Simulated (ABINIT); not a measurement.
# MgO (Fm-3m): Bethe-Salpeter spectra with ABINIT, part 2 of 2

Wanted: excitons and ε₂ of MgO (Fm-3m).

ABINIT 10.8.3.22 (patched build); PBE and many-body steps on it, plane waves. Known limits of the many-body steps: not at the basis limit; coarse k mesh; bindings not settled in the k mesh.

So far. Step 7 (Beyond Tamm-Dancoff): The lowest state lies at 5.810 eV, 1.232 eV under the direct gap. Step 10 (Empty states on the mesh, 6×6×6 mesh, 22 bands): On this mesh the gap is 5.046 eV.

### Step 11. Denser, shifted k mesh (6×6×6)

This step: Bethe-Salpeter equation on PBE with a scissors shift, plane waves, norm-conserving pseudopotentials.

Contents of run.abi:

```
acell 3*1.0 Angstrom
rprim 
  -0.000000000000 2.097001392700 2.097001392700
  2.097001392700 0.000000000000 2.097001392700
  2.097001392700 2.097001392700 0.000000000000
ntypat 2
znucl 12 8
natom 2
typat 1 2
xred 
  0.000000000000 0.000000000000 0.000000000000
  0.500000000000 0.500000000000 0.500000000000
pp_dirpath "pseudos"
pseudos "Mg.upf, O.upf"
ecut 38
ngkpt 6 6 6
nshiftk 1
shiftk 0.11 0.21 0.31
kptopt 3
chksymbreak 0
istwfk *1
occopt 1
irdwfk 1
optdriver 99
bs_calctype 1
mbpt_sciss 2.147 eV
bs_loband 6
nband 10
bs_exchange_term 1
bs_coulomb_term 21
bs_coupling 0
bs_algorithm 2
bs_freq_mesh 0 13 0.1 eV
zcut 0.15 eV
ecuteps 3
ecutwfn 19
inclvkb 2
mdf_epsinf 3.17
irdden 1
bs_haydock_niter 300
bs_haydock_tol -0.02 0
indata_prefix "in"
outdata_prefix "out"
tmpdata_prefix "tmp"
```

Run with:

```console
abinit run.abi > log
```

Numbers from this step:

| Quantity | Value |
| --- | --- |
| direct gap of the transition levels | 7.193 eV |
| transitions in the window | 1296 |
| Coulomb term of one mesh cell | 0.8125 eV |

### Step 12. Empty states on the mesh, 8×8×8 mesh, 22 bands

This step: DFT, PBE, plane waves, norm-conserving pseudopotentials.

Contents of run.abi:

```
acell 3*1.0 Angstrom
rprim 
  -0.000000000000 2.097001392700 2.097001392700
  2.097001392700 0.000000000000 2.097001392700
  2.097001392700 2.097001392700 0.000000000000
ntypat 2
znucl 12 8
natom 2
typat 1 2
xred 
  0.000000000000 0.000000000000 0.000000000000
  0.500000000000 0.500000000000 0.500000000000
pp_dirpath "pseudos"
pseudos "Mg.upf, O.upf"
ecut 38
ngkpt 8 8 8
nshiftk 1
shiftk 0.11 0.21 0.31
kptopt 3
chksymbreak 0
iscf -2
irdden 1
istwfk *1
nband 22
nbdbuf 4
tolwfr 1e-09
nstep 60
prtvol 0
indata_prefix "in"
outdata_prefix "out"
tmpdata_prefix "tmp"
```

Run with:

```console
abinit run.abi > log
```

Numbers from this step:

| Quantity | Value |
| --- | --- |
| gap | 4.981 eV |
| k of the valence top | 0.0138, 0.0263, 0.0388 |
| k of the conduction bottom | 0.0138, 0.0263, 0.0388 |
| least direct gap | 4.981 eV |
| k points computed | 512 |
| lowest point of the top converged band, above the valence top | 24.83 eV |

On this mesh the gap is 4.981 eV.

### Step 13. Denser, shifted k mesh (8×8×8)

This step: Bethe-Salpeter equation on PBE with a scissors shift, plane waves, norm-conserving pseudopotentials.

Changes to run.abi since step 12:

```diff
@@ -20,10 +20,23 @@
 chksymbreak 0
-iscf -2
+istwfk *1
+occopt 1
+irdwfk 1
+optdriver 99
+bs_calctype 1
+mbpt_sciss 2.147 eV
+bs_loband 6
+nband 10
+bs_exchange_term 1
+bs_coulomb_term 21
+bs_coupling 0
+bs_algorithm 2
+bs_freq_mesh 0 13 0.1 eV
+zcut 0.15 eV
+ecuteps 3
+ecutwfn 19
+inclvkb 2
+mdf_epsinf 3.17
 irdden 1
-istwfk *1
-nband 22
-nbdbuf 4
-tolwfr 1e-09
-nstep 60
-prtvol 0
+bs_haydock_niter 300
+bs_haydock_tol -0.02 0
 indata_prefix "in"
```

Run with:

```console
abinit run.abi > log
```

Numbers from this step:

* direct gap of the transition levels: 7.128 eV
* transitions in the window: 3072
* Coulomb term of one mesh cell: 0.6094 eV

### Step 14. Negative scissors

Changes to run.abi since step 13:

```diff
@@ -15,6 +15,6 @@
 ecut 38
-ngkpt 8 8 8
+ngkpt 4 4 4
 nshiftk 1
-shiftk 0.11 0.21 0.31
-kptopt 3
+shiftk 0 0 0
+kptopt 1
 chksymbreak 0
@@ -25,3 +25,3 @@
 bs_calctype 1
-mbpt_sciss 2.147 eV
+mbpt_sciss -3.0 eV
 bs_loband 6
@@ -29,14 +29,11 @@
 bs_exchange_term 1
-bs_coulomb_term 21
+bs_coulomb_term 11
 bs_coupling 0
-bs_algorithm 2
-bs_freq_mesh 0 13 0.1 eV
+bs_algorithm 1
+bs_freq_mesh 0 5 0.05 eV
 zcut 0.15 eV
-ecuteps 3
+ecuteps 4
 ecutwfn 19
 inclvkb 2
-mdf_epsinf 3.17
-irdden 1
-bs_haydock_niter 300
-bs_haydock_tol -0.02 0
+irdscr 1
 indata_prefix "in"
```

Run with:

```console
abinit run.abi > log
```

The run ended normally, though the input holds a fault or crude settings.

The fault put into this input: negative scissors.

### Step 15. The runs together

```tsv
run	mesh	transitions	broadening (eV)	direct gap (eV)	lowest state (eV)	binding (eV)	mesh cell's term (eV)	tallest peak (eV)	height
excitons	4×4×4	384	0.15	7.042	5.815	1.227	1.219	8.20	15.1
triplet (no exchange term)	4×4×4	384	0.15	7.042	5.759	1.283	1.219	-	-
beyond Tamm-Dancoff	4×4×4	384	0.15	7.042	5.810	1.232	1.219	8.20	15.0
RPA with local fields (no direct term)	4×4×4	384	0.15	7.042	-	-	-	-	-
model screening	4×4×4	384	0.15	7.042	-	-	1.219	8.20	14.9
denser, shifted k mesh (6×6×6)	6×6×6	1296	0.15	7.193	-	-	0.813	11.90	5.42
denser, shifted k mesh (8×8×8)	8×8×8	3072	0.15	7.128	-	-	0.609	11.90	6.27
```

### Step 16. Results

```yaml
excitons: lowest state 5.815 eV (not settled in the k mesh)
triplet_no_exchange_term: lowest state 5.759 eV (not settled in the k mesh)
beyond_tamm_dancoff: lowest state 5.810 eV (not settled in the k mesh)
rpa_with_local_fields_no_direct_term: -
model_screening: tallest peak 8.2 eV
denser_shifted_k_mesh_6x6x6: tallest peak 11.9 eV
denser_shifted_k_mesh_8x8x8: tallest peak 11.9 eV
```

On the 4×4×4 mesh the lowest exciton lies at 5.815 eV, 1.227 eV below the direct gap; one cell of the mesh carries a screened Coulomb term of 1.22 eV, so this binding is not shown settled. Triplet (no exchange term), against «excitons (4×4×4)»: the lowest state moves by −0.056 eV (keys changed: bs_exchange_term and bs_freq_mesh). Triplets are dark. Beyond Tamm-Dancoff, against «excitons (4×4×4)»: the lowest state stays within 0.01 eV (keys changed: bs_coupling and bs_freq_mesh). RPA with local fields (no direct term), against «excitons (4×4×4)»: the curve's highest value lies at the end of the range, so no peak is compared. Model screening, against «excitons (4×4×4)»: the tallest peak stays (keys changed: bs_coulomb_term, bs_algorithm, irdscr, mdf_epsinf, irdden, bs_haydock_niter and bs_haydock_tol). Denser, shifted k mesh (6×6×6), against «model screening (4×4×4)»: the tallest peak goes from 8.20 eV to 11.90 eV (keys changed: ngkpt, shiftk, kptopt and ecuteps). Denser, shifted k mesh (8×8×8), against «denser, shifted k mesh (6×6×6)»: the tallest peak stays (keys changed: ngkpt). For «beyond Tamm-Dancoff» the program prints the energy to 0.01 eV alone, so further digits and smaller shifts mean nothing. A rigid shift treats all transitions alike. In the G0W0 table the openings from the upper filled bands to the empty bands at the same k run from +2.15 to +2.49 eV (median +2.49), where the shift is +2.15 eV, so peaks stand off by such differences. Lines within a few meV of each other can be one level split by numerical noise, or distinct levels. Screening is static and electronic alone, and only transitions inside the band window count. The 4×4×4 mesh is coarse for this cell, which bears on the long-range parts of exchange and screening.

[Paths, hosts, dates, memory and timing lines, banners, echoed tables and standing remarks are left out of the program output.]

[Logs are printed without paths, hosts, clocks, repeated set-up lines and the standing remarks that a program may print on its own settings, such as how far it seeks lower states.]

[Runs of the session that timed out or met a known fault of the program may be left out.]

[Hosts, paths, dates, database ids (printed as entryN), source tags and the programs' standing remarks are cut or masked in the printed files.]

[G0W0 gaps are taken among the corrected bands and points alone; a level outside them can change the order at an edge.]

[Where the unnamed code stands beside ABINIT at settings called matched, ABINIT's density can come from a denser mesh and the files from another edition; pairs whose starting gaps differed by over 0.03 eV were left out, so agreement reads better than it is.]
